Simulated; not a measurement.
# How BaCa2As2 (model structure) absorbs and reflects light

What colour and refractive index does BaCa2As2 (model structure) have at this level of theory? The cell was made here by substitution or stacking, whether or not such a phase is known. It was built so: All Mg replaced by Ca and P replaced by As in the P-3m1 structure of BaMg2P2.

Calculated with an electronic-structure code; DFT, PBE, plane-wave PAW, default files, scalar-relativistic, independent-particle optical response without local fields.

Report form: the programs' logs are mostly left out.

### Step 1. The starting structure

The structure is trigonal, space group P-3m1 (No. 164). The conventional cell has a = 4.895 Å, b = 4.895 Å, c = 8.534 Å, α = 90.00°, β = 90.00°, γ = 120.00°. Nearest to Ba lie 6 As at 3.69 Å. Nearest to As lie 4 Ca at 2.93 to 2.95 Å and 3 Ba at 3.69 Å. Nearest to Ca lie 4 As at 2.93 to 2.95 Å. All Mg replaced by Ca and P replaced by As in the P-3m1 structure of BaMg2P2. Farther neighbours are not listed.

Coordinates:

```cif
data_structure
_symmetry_space_group_name_H-M 'P-3m1'
_symmetry_Int_Tables_number 164
_cell_length_a 4.8948
_cell_length_b 4.8948
_cell_length_c 8.5342
_cell_angle_alpha 90.000
_cell_angle_beta 90.000
_cell_angle_gamma 120.000
_cell_volume 177.07
loop_
_atom_site_label
_atom_site_type_symbol
_atom_site_symmetry_multiplicity
_atom_site_Wyckoff_symbol
_atom_site_fract_x
_atom_site_fract_y
_atom_site_fract_z
_atom_site_occupancy
Ba1 Ba 1 a 0.00000 0.00000 0.00000 1
As1 As 2 d 0.33333 0.66667 0.27875 1
Ca1 Ca 2 d 0.33333 0.66667 0.62186 1
```

### Step 2. Relaxation

The structure was built or cut out here, so it is relaxed before any spectrum is computed.

This step: DFT, PBE, plane-wave PAW, default files, scalar-relativistic, relaxation.

Contents of input.yaml:

```yaml
crystal:
  lattice:
    - [4.8947606, 0.0, 0.0]
    - [-2.4473803, 4.23898703, 0.0]
    - [0.0, 0.0, 8.53416457]
  atoms:
    - { symbol: Ba, position: [0.0, 0.0, 0.0] }
    - { symbol: As, position: [0.33333333, 0.66666667, 0.27875147] }
    - { symbol: As, position: [0.66666667, 0.33333333, 0.72124853] }
    - { symbol: Ca, position: [0.33333333, 0.66666667, 0.62186273] }
    - { symbol: Ca, position: [0.66666667, 0.33333333, 0.37813727] }
kpoints:
  mp_grid: { grid: [5, 5, 3] }
scf:
  occupations: { method: fermi_dirac, width: 0.05 }
hamiltonian:
  xc: pbe
  pseudopotentials: { kind: paw }
output:
  forces: true
  stress: true
relax:
  f_tol: 0.02
  max_steps: 50
  cell: {}
```

On the command line:

```sh
> dft run input.yaml --threads 4 --pin off --max-ram 8192MiB --backend cpu --events-out ev --progress --plain --runs-dir out
```

It took 5.8 s on 4 threads of Intel Xeon Platinum 8488C (Sapphire Rapids), shared host; peak memory 0.62 GiB; 21 s of CPU time.

The steps of the relaxation:

```csv
step,energy less that of the first step (eV),largest force component (eV/Å),pressure (GPa),volume (Å³)
1,0.0000,0.7345,-1.02,177.07
2,-0.2419,0.1108,-0.91,170.79
3,-0.2598,0.0269,-0.15,166.95
4,-0.2605,0.0133,0.01,166.13
5*,-0.2600,0.0133,0.01,166.13
6,-0.2601,0.0025,0.01,166.18
7*,-0.2601,0.0025,0.01,166.18
```

Relaxation steps marked * repeat the geometry before them on a plane-wave basis chosen anew for their cell, so energy and pressure can jump there.

The run keeps the 12 symmetry operations that it works with, so distortions that break them were not tested.

```csv
"conventional cell, symmetrised",before,after,change
a (Å),4.895,4.890,-0.1 %
b (Å),4.895,4.890,-0.1 %
c (Å),8.534,8.025,-6.0 %
volume (Å³/atom),35.41,33.24,-6.2 %
```

The atoms that moved most (Å, as changes of fractional coordinates times the final cell):

```csv
atom,dx,dy,dz,length
As2,0.000,0.000,-0.185,0.185
As3,0.000,0.000,0.185,0.185
Ca4,0.000,0.000,0.127,0.127
Ca5,0.000,0.000,-0.127,0.127
```

The relaxed structure:

```cif
data_structure
_symmetry_space_group_name_H-M 'P 1'
_symmetry_Int_Tables_number 1
_cell_length_a 4.8898
_cell_length_b 4.8898
_cell_length_c 8.0252
_cell_angle_alpha 90.000
_cell_angle_beta 90.000
_cell_angle_gamma 120.000
_cell_volume 166.18
loop_
_atom_site_label
_atom_site_type_symbol
_atom_site_fract_x
_atom_site_fract_y
_atom_site_fract_z
_atom_site_occupancy
Ba1 Ba 0.00000 0.00000 0.00000 1
As2 As 0.33333 0.66667 0.25567 1
As3 As 0.66667 0.33333 0.74433 1
Ca4 Ca 0.33333 0.66667 0.63771 1
Ca5 Ca 0.66667 0.33333 0.36229 1
```

The relaxation ends with a largest force component of 0.0025 eV/Å and a pressure of 0.01 GPa.

### Step 3. Ground state and bands

First the ground state: is it a metal or has it a gap?

This step: DFT, PBE, plane-wave PAW, default files, scalar-relativistic, ground state.

Contents of input.yaml:

```yaml
crystal:
  lattice:
    - [4.8898083771, 0.0, 0.0]
    - [-2.4449041885, 4.2346982742, 0.0]
    - [0.0, 0.0, 8.025184443]
  atoms:
    - { symbol: Ba, position: [0.0, 0.0, 0.0] }
    - { symbol: As, position: [0.3333333333, 0.6666666667, 0.2556711994] }
    - { symbol: As, position: [0.6666666667, 0.3333333333, 0.7443288006] }
    - { symbol: Ca, position: [0.3333333333, 0.6666666667, 0.6377072594] }
    - { symbol: Ca, position: [0.6666666667, 0.3333333333, 0.3622927406] }
kpoints:
  mp_grid: { grid: [5, 5, 3] }
  band_path:
    path:
      - [[0.0, 0.0, 0.0], [0.5, 0.0, 0.0], [0.33333333, 0.33333333, 0.0], [0.0, 0.0, 0.0], [0.0, 0.0, 0.5], [0.5, 0.0, 0.5], [0.33333333, 0.33333333, 0.5], [0.0, 0.0, 0.5]]
      - [[0.5, 0.0, 0.5], [0.5, 0.0, 0.0]]
      - [[0.33333333, 0.33333333, 0.0], [0.33333333, 0.33333333, 0.5]]
    npoints: 6
scf:
  occupations: { method: fermi_dirac, width: 0.05 }
  n_extra_bands: 9
hamiltonian:
  xc: pbe
  pseudopotentials: { kind: paw }
output:
  forces: true
  stress: true
  populations: true
  write_bands: true
  write_density: true
  write_potential: true
  elf: true
  volumetric_format: npy
```

Wall time 2.3 s (4 threads); peak memory 0.64 GiB; 8.4 s of CPU time.

This step gave:

* free energy: -19301.4993 eV
* Fermi energy: 6.866 eV
* gap by band count: 1.544 eV
* electrons: 60
* symmetry operations: 12
* pressure: 0.005102 GPa
* volume: 166.2 Å³
* gap on the path: 1.436 eV
* least direct gap on the path: 1.512 eV

There is a gap, 1.44 eV on the path, so no carriers' term is needed. The cell is left with a pressure of 0.0 GPa after its relaxation.

The electronic bands at the labelled points (eV, zero at the Fermi level; v1 is the highest filled band, c1 the lowest empty one):

```csv
point,v4,v3,v2,v1,c1,c2,c3,c4
Γ,-1.28,-0.99,-0.99,-0.77,1.11,1.75,1.75,2.35
halfway,-1.51,-1.22,-0.98,-0.95,1.24,2.00,2.06,2.63
M,-1.42,-1.21,-1.12,-0.85,0.66,2.13,2.38,2.63
halfway,-1.50,-1.19,-1.12,-1.07,1.00,1.92,2.51,2.56
K,-1.98,-1.12,-1.11,-1.11,1.23,2.15,2.15,2.30
halfway,-1.59,-1.21,-1.16,-0.93,1.52,1.56,2.13,2.71
Γ,-1.28,-0.99,-0.99,-0.77,1.11,1.75,1.75,2.35
halfway,-1.35,-1.25,-0.91,-0.91,1.76,1.90,1.90,2.30
A,-1.39,-1.39,-0.85,-0.85,2.15,2.15,2.21,2.58
halfway,-1.28,-1.26,-0.93,-0.90,1.38,1.80,2.15,2.91
L,-1.24,-1.19,-0.98,-0.86,1.13,1.52,2.17,2.77
halfway,-1.36,-1.29,-1.10,-1.05,1.42,1.48,2.09,2.68
H,-1.79,-1.40,-1.13,-1.13,1.46,1.88,1.88,2.61
halfway,-1.36,-1.15,-1.06,-0.90,1.43,1.73,2.01,3.11
A,-1.39,-1.39,-0.85,-0.85,2.15,2.15,2.21,2.58
jump to L,-1.24,-1.19,-0.98,-0.86,1.13,1.52,2.17,2.77
halfway,-1.20,-1.19,-1.15,-0.85,0.83,1.82,2.27,2.72
M,-1.42,-1.21,-1.12,-0.85,0.66,2.13,2.38,2.63
jump to K,-1.98,-1.12,-1.11,-1.11,1.23,2.15,2.15,2.30
halfway,-1.91,-1.25,-1.12,-1.12,1.34,2.00,2.00,2.40
H,-1.79,-1.40,-1.13,-1.13,1.46,1.88,1.88,2.61
```

Valence density in the ac plane at fractional y = 0.333, with atoms of As and Ca within 0.2 Å of it. It is the smooth field of the valence electrons, not physical close to the nuclei.

Ten steps, logarithmic in the rise over the least value, from '0' (0 e/Å³) to '9' (26 e/Å³), each cell a mean:
```
00000000000000
00000000000000
00000001121100
00000012354210
00000013687421
00000114898521
00000013676311
00000011233210
00000001111100
00000000010000
00000000011000
00000001232100
00000003555310
00000014666410
00000013566410
00000002444200
00000000111000
00000000000000
00000000000000
00000000000000
00000000000000
00000000000000
```
Atoms in or near the plane, at fractional coordinates: As at (0.67, 0.74), Ca at (0.67, 0.36).

ELF in the ac plane at fractional y = 0.333, with atoms of As and Ca within 0.2 Å of it. It is the smooth field of the valence electrons, not physical close to the nuclei.

Values, 22 rows by 14 columns, each cell a mean:
```
0.10 0.21 0.28 0.23 0.11 0.06 0.11 0.30 0.48 0.55 0.50 0.34 0.15 0.06
0.08 0.11 0.14 0.11 0.07 0.12 0.35 0.59 0.70 0.72 0.71 0.62 0.41 0.16
0.15 0.07 0.05 0.06 0.11 0.34 0.62 0.73 0.72 0.71 0.72 0.73 0.66 0.41
0.35 0.12 0.05 0.08 0.28 0.60 0.73 0.71 0.63 0.56 0.61 0.69 0.73 0.65
0.51 0.18 0.07 0.13 0.43 0.71 0.74 0.64 0.40 0.24 0.35 0.60 0.72 0.74
0.49 0.15 0.05 0.11 0.41 0.71 0.72 0.60 0.29 0.20 0.23 0.54 0.71 0.74
0.36 0.08 0.03 0.07 0.28 0.64 0.72 0.65 0.45 0.28 0.40 0.62 0.72 0.70
0.22 0.05 0.03 0.04 0.17 0.54 0.72 0.71 0.66 0.62 0.65 0.70 0.74 0.62
0.14 0.04 0.02 0.03 0.11 0.42 0.67 0.74 0.73 0.72 0.73 0.74 0.70 0.50
0.10 0.03 0.02 0.03 0.08 0.26 0.45 0.50 0.49 0.47 0.48 0.50 0.47 0.31
0.08 0.07 0.06 0.07 0.08 0.11 0.12 0.12 0.14 0.16 0.14 0.12 0.12 0.12
0.13 0.22 0.26 0.24 0.16 0.06 0.05 0.22 0.49 0.61 0.54 0.28 0.07 0.05
0.24 0.45 0.52 0.48 0.30 0.08 0.16 0.61 0.83 0.84 0.84 0.69 0.23 0.05
0.35 0.60 0.65 0.62 0.43 0.11 0.26 0.75 0.85 0.78 0.83 0.81 0.37 0.07
0.48 0.67 0.70 0.68 0.54 0.18 0.21 0.68 0.85 0.82 0.84 0.76 0.29 0.11
0.60 0.71 0.72 0.71 0.64 0.30 0.11 0.40 0.77 0.85 0.80 0.51 0.13 0.21
0.64 0.69 0.70 0.69 0.66 0.44 0.14 0.10 0.30 0.47 0.35 0.13 0.09 0.36
0.54 0.56 0.56 0.56 0.55 0.45 0.23 0.07 0.04 0.05 0.04 0.05 0.16 0.41
0.29 0.29 0.29 0.29 0.29 0.27 0.20 0.09 0.04 0.03 0.03 0.07 0.16 0.26
0.11 0.13 0.14 0.13 0.11 0.10 0.09 0.07 0.05 0.04 0.05 0.06 0.08 0.10
0.08 0.15 0.18 0.15 0.09 0.05 0.04 0.05 0.07 0.08 0.07 0.05 0.04 0.05
0.11 0.23 0.30 0.25 0.12 0.05 0.04 0.09 0.17 0.23 0.19 0.11 0.05 0.04
```
Atoms in or near the plane, at fractional coordinates: As at (0.67, 0.74), Ca at (0.67, 0.36).

### Step 4. Spectrum

With the density converged, the vertical transitions are summed over the zone.

This step: DFT, PBE, plane-wave PAW, default files, scalar-relativistic, independent-particle optical response without local fields.

input.yaml, the sections that differ from step 3:

```yaml
kpoints:
  mp_grid: { grid: [5, 5, 3] }
scf:
  occupations: { method: fixed }
output:
  optics:
    e_range: [0, 22]
    de: 0.05
    sigma: 0.15
    nscf_kmesh: { grid: [9, 9, 4] }
    bands: { spectra_wanted_up_to: 22 }
# crystal, hamiltonian: as in step 3
```

Run time: 78 s. Hardware: 4 threads; peak memory 2.7 GiB; 5.1 min of CPU time.

Numbers from this step:

```
electronic dielectric constant ε∞, mean over x, y and z (by symmetry where fewer were run)                                                          : 8.229
absorption onset, first axis (α over 10⁴ cm⁻¹, or the direct gap if that lies higher)                                                               : 1.553 eV
main peak of Im epsilon, first axis                                                                                                                 : 3.908 eV
centre of weight of the strongest loss peak in the window                                                                                           : 18.74 eV
photocurrent from vertical transitions in a film 500 nm thick on a perfect mirror (two passes), AM1.5G, no front reflection, all carriers collected : 27.11 mA/cm²
least direct gap on the mesh                                                                                                                        : 1.553 eV
bands summed                                                                                                                                        : 117
spectra valid up to                                                                                                                                 : 28.02 eV
program's estimate of the k-sum error in Im epsilon                                                                                                 : 0.08 %
electrons in the f-sum                                                                                                                              : 35.77
```

The Im ε by photon energy; read off at these points:

```csv
photon energy (eV),E ∥ x or y,E ∥ z
1.00,0,0
1.50,1.02,0.0111
2.00,4.53,3.31
2.50,6.49,8.49
3.00,8.43,16.1
3.25,9.05,13.9
3.50,7.77,8.24
3.90,10.3,9.64
4.00,10.1,10.0
4.50,8.33,6.91
5.00,7.65,6.28
5.40,8.90,4.61
5.50,8.49,4.30
6.00,4.87,3.63
6.50,3.27,3.48
7.00,2.50,2.26
7.50,1.57,2.38
8.00,1.67,2.41
8.50,1.35,1.53
9.00,0.777,0.948
9.50,0.930,1.10
10.00,1.31,1.17
10.50,0.986,0.822
11.00,0.654,0.600
11.50,0.572,0.705
12.00,0.595,0.693
12.50,0.479,0.602
13.00,0.448,0.457
13.50,0.392,0.293
14.00,0.756,0.587
14.50,0.972,0.745
15.00,0.969,1.06
15.50,0.314,0.682
16.00,0.610,0.913
16.50,0.743,1.25
17.00,0.989,0.758
17.50,1.71,0.939
18.00,0.821,0.775
18.50,0.590,0.500
19.00,0.407,0.504
19.50,0.288,0.652
20.00,0.358,0.418
20.50,0.373,0.254
21.00,0.163,0.126
21.50,0.147,0.158
22.00,0.174,0.216
```

The Re ε by photon energy:

```csv
photon energy (eV),E ∥ x or y,E ∥ z
0,8.13,8.42
1,9.03,9.22
2,11.2,15.3
3,7.56,6.79
4,3.33,1.20
5,0.628,-0.557
6,-3.87,-1.97
7,-2.50,-1.23
8,-0.837,-1.02
9,-0.418,-0.388
10,0.213,0.171
11,0.0813,0.135
12,0.314,0.396
13,0.573,0.459
14,1.12,1.10
15,0.399,0.852
16,0.928,1.00
17,1.21,0.606
18,-0.0395,0.188
19,0.193,0.399
20,0.651,0.536
21,0.581,0.659
22,0.860,0.938
```

Values under 1 per cm are given as 1. The absorption coefficient by photon energy:

```csv
photon energy (eV),E ∥ x or y (1/cm),E ∥ z (1/cm)
0.000,1,1
0.500,1,1
1.000,1,1
1.500,22804,258
2.000,1.3e5,85290
2.500,2.5e5,2.8e5
3.000,4.2e5,7.0e5
3.500,4.9e5,7.1e5
4.000,7.8e5,8.5e5
4.500,8.4e5,9.0e5
5.000,9.5e5,9.4e5
5.500,1.3e6,9.4e5
6.000,1.4e6,1.1e6
6.500,1.2e6,1.0e6
7.000,1.2e6,9.8e5
7.500,8.8e5,8.0e5
8.000,9.4e5,1.1e6
8.500,9.3e5,1.0e6
9.000,7.4e5,7.7e5
9.500,6.1e5,7.8e5
10.000,7.6e5,7.2e5
10.500,8.7e5,7.7e5
11.000,6.0e5,5.5e5
11.500,5.1e5,5.4e5
12.000,5.2e5,5.5e5
12.500,4.0e5,5.3e5
13.000,3.7e5,4.0e5
13.500,2.8e5,2.3e5
14.000,4.8e5,3.8e5
14.500,6.9e5,5.3e5
15.000,8.7e5,7.6e5
15.500,2.9e5,5.8e5
16.000,4.9e5,6.8e5
16.500,5.9e5,1.1e6
17.000,7.2e5,7.4e5
17.500,1.3e6,9.0e5
18.000,1.2e6,1.0e6
18.500,7.9e5,5.9e5
19.000,6.9e5,6.7e5
19.500,3.8e5,7.7e5
20.000,4.4e5,5.4e5
20.500,5.4e5,3.8e5
21.000,2.3e5,1.6e5
21.500,1.8e5,1.9e5
22.000,2.1e5,2.5e5
```

The loss function −Im 1/ε at q → 0 has structure finer than the step of the table below, so its rows give means over 1 eV, whole bins alone (the curve runs from 0 to 22 eV). Peaks (eV: height): E ∥ x or y 9.2: 1.22, 10.9: 1.56, 15.2: 1.40, 19.0: 2.00, 20.4: 1.08; E ∥ z 9.8: 1.09, 11.0: 1.59, 16.7: 0.975, 18.1: 1.36, 19.0: 1.22, 19.6: 1.17, 20.4: 1.23.

The loss function −Im 1/ε at q → 0 by energy loss; means over each step:

```csv
energy loss (eV),E ∥ x or y,E ∥ z
1,6.1e-4,5.4e-6
2,0.0312,0.0155
3,0.0653,0.0590
4,0.0918,0.114
5,0.121,0.165
6,0.147,0.236
7,0.266,0.380
8,0.483,0.367
9,0.914,0.762
10,0.821,0.928
11,1.41,1.38
12,1.27,1.12
13,0.766,0.980
14,0.449,0.409
15,0.878,0.606
16,0.466,0.542
17,0.439,0.796
18,1.06,1.02
19,1.42,0.948
20,0.786,1.05
21,0.550,0.405
```

The reflectivity at normal incidence has structure finer than the step of the table below, so its rows give means over 1 eV, whole bins alone (the curve runs from 0 to 22 eV). Peaks (eV: height): E ∥ x or y 6.0: 54.3, 7.2: 55.5, 10.6: 26.2, 15.2: 10.1, 17.9: 19.7; E ∥ z 3.2: 46.6, 4.2: 42.0, 6.0: 42.3, 6.7: 38.2, 8.7: 40.0, 10.4: 25.0, 18.0: 12.3.

Table of reflectivity at normal incidence by photon energy; means over each step:

```csv
photon energy (eV),E ∥ x or y (%),E ∥ z (%)
1,25.6,25.7
2,31.3,34.4
3,33.1,43.5
4,35.9,38.4
5,37.6,38.2
6,49.1,36.2
7,47.1,32.4
8,33.9,32.3
9,28.4,29.8
10,16.9,19.5
11,17.8,14.3
12,7.88,8.01
13,3.03,4.70
14,2.96,1.91
15,7.16,4.59
16,1.99,4.52
17,4.78,6.33
18,14.8,7.87
19,8.83,4.82
20,3.07,4.91
21,2.30,1.63
```

From ε follow the optical constants at some laser and lamp lines:

```csv
wavelength (nm),n xy,k xy,R (%) xy,1/α xy,n z,k z,R (%) z,1/α z
1550,2.94,0.000,24.3,over 1 mm,2.98,0.000,24.8,over 1 mm
1064,3.08,0.000,26.0,496 µm,3.10,0.000,26.2,over 1 mm
633,3.41,0.628,31.2,80 nm,3.89,0.329,35.3,153 nm
532,3.30,0.931,31.9,45 nm,3.80,1.028,37.0,41 nm
450,3.27,1.181,33.4,30 nm,3.93,1.714,42.3,21 nm
365,2.75,1.471,32.2,20 nm,2.21,2.360,44.3,12 nm
193,0.96,1.780,45.3,8.6 nm,1.15,1.537,34.1,10.0 nm
```

Rows near the edge hang on the gap, which this functional as a rule makes too small, and phonon-assisted absorption is left out.

In reflection the computed colour is grey: x = 0.307, y = 0.320, luminous reflectivity 34 %.

At 1064 nm the birefringence n(z) − n(x) is +0.012: the crystal is uniaxial positive at this level.

The f-sum over the summed bands holds 35.8 of the cell's 60 electrons outside the frozen cores, 44 of which lie in bands more than 12 eV below the Fermi level, whose transitions come at higher energies. Up to 22 eV the strength has a mean oscillator energy of 5.2 eV, well above the main peak, so higher transitions carry much of it.

### Step 5. Static response with local fields

A static field by perturbation theory: the induced potential is included, and the Born charges come with it.

This step: DFT, PBE, plane-wave PAW, default files, scalar-relativistic, static field response by perturbation theory with local fields.

input.yaml, as its differences from that of step 4:

```diff
@@ -18,8 +18,2 @@
   pseudopotentials: { kind: paw }
-output:
-  optics:
-    e_range: [0, 22]
-    de: 0.05
-    sigma: 0.15
-    nscf_kmesh: { grid: [9, 9, 4] }
-    bands: { spectra_wanted_up_to: 22 }
+dielectric: {}
```

Run time: 48 s. Hardware: 4 threads; peak memory 1.1 GiB; 3 min of CPU time.

This step gave:

```
electronic dielectric constant ε∞, mean over x, y and z (by symmetry where fewer were run) : 7.325
```

ε∞ with local fields:

```
7.22 0.00 0.00
0.00 7.22 0.00
0.00 0.00 7.54
```

Diagonal elements. Born, by row:

```csv
atom,Z*xx (e),Z*yy (e),Z*zz (e)
Ba1,2.584,2.584,2.474
As2,-3.09,-3.09,-3.11
As3,-3.09,-3.09,-3.11
Ca4,1.798,1.798,1.873
Ca5,1.798,1.798,1.873
```

Mean Born charges are Ba +2.55, As -3.10 and Ca +1.82, against formal valences of +2, -3 and +2. That of Ba exceeds its valence by 27 %, the mark of charge moving along hybridised bonds as the atoms shift.

### Step 6. What came out

| Item | Value |
| --- | --- |
| gap on the path | 1.44 eV |
| least direct gap on the path | 1.51 eV |
| electronic dielectric constant ε∞, mean over x, y and z (by symmetry where fewer were run) (independent particles) | 8.23 |
| absorption onset, first axis (α over 10⁴ cm⁻¹, or the direct gap if that lies higher) | 1.55 eV |
| main peak of Im epsilon, first axis | 3.91 eV |
| centre of weight of the strongest loss peak in the window, first axis | 18.7 eV |
| photocurrent from vertical transitions in a film 500 nm thick on a perfect mirror (two passes), AM1.5G, no front reflection, all carriers collected | 27.1 mA/cm² |
| electronic dielectric constant ε∞, mean over x, y and z (by symmetry where fewer were run) (static response with local fields) | 7.32 |

At this level (PBE, independent particles) BaCa2As2 has a mean ε∞ = 8.23 (7.32 with local fields) and n = 2.94 at 1550 nm (E ∥ x); absorption sets in near 1.6 eV, and Im ε peaks at 3.9 eV (E ∥ x). The cell shrank by 6.2 % in volume. The gap is indirect (1.44 eV), so absorption without phonons can begin only at the direct gap of 1.51 eV. Lines 0.15 eV wide carry a tail of absorption under the direct gap, past the threshold already at 1.43 eV. Absorption passes 10⁴ cm⁻¹ from the direct gap on, 1.55 eV, in the infrared, so it absorbs across the visible. The strongest loss structure up to 22 eV has its centre of weight at 18.7 eV; a free-electron gas of the 35.8 electrons in the f-sum would put its plasmon at 17.2 eV. The f-sum over the summed bands holds 35.8 of the cell's 60 electrons outside the frozen cores, 44 of which lie in bands more than 12 eV below the Fermi level, whose transitions come at higher energies. Up to 22 eV the strength has a mean oscillator energy of 5.2 eV, well above the main peak, so higher transitions carry much of it. In reflection the computed colour is grey: x = 0.307, y = 0.320, luminous reflectivity 34 %. In the base spectrum excitons and phonon-assisted transitions are missing, and so are local fields; PBE gaps are as a rule too small, which pulls the onset down and ε∞ up. In the base run ε includes the program's bounded estimate of what the bands above those summed add. Spin-orbit coupling is left out although heavy atoms are present.

[Logs are printed without paths, hosts, clocks, repeated set-up lines and the standing remarks that a program may print on its own settings, such as how far it seeks lower states.]

[Hosts, paths, dates, database ids (printed as entryN), source tags and the programs' standing remarks are cut or masked in the printed files.]
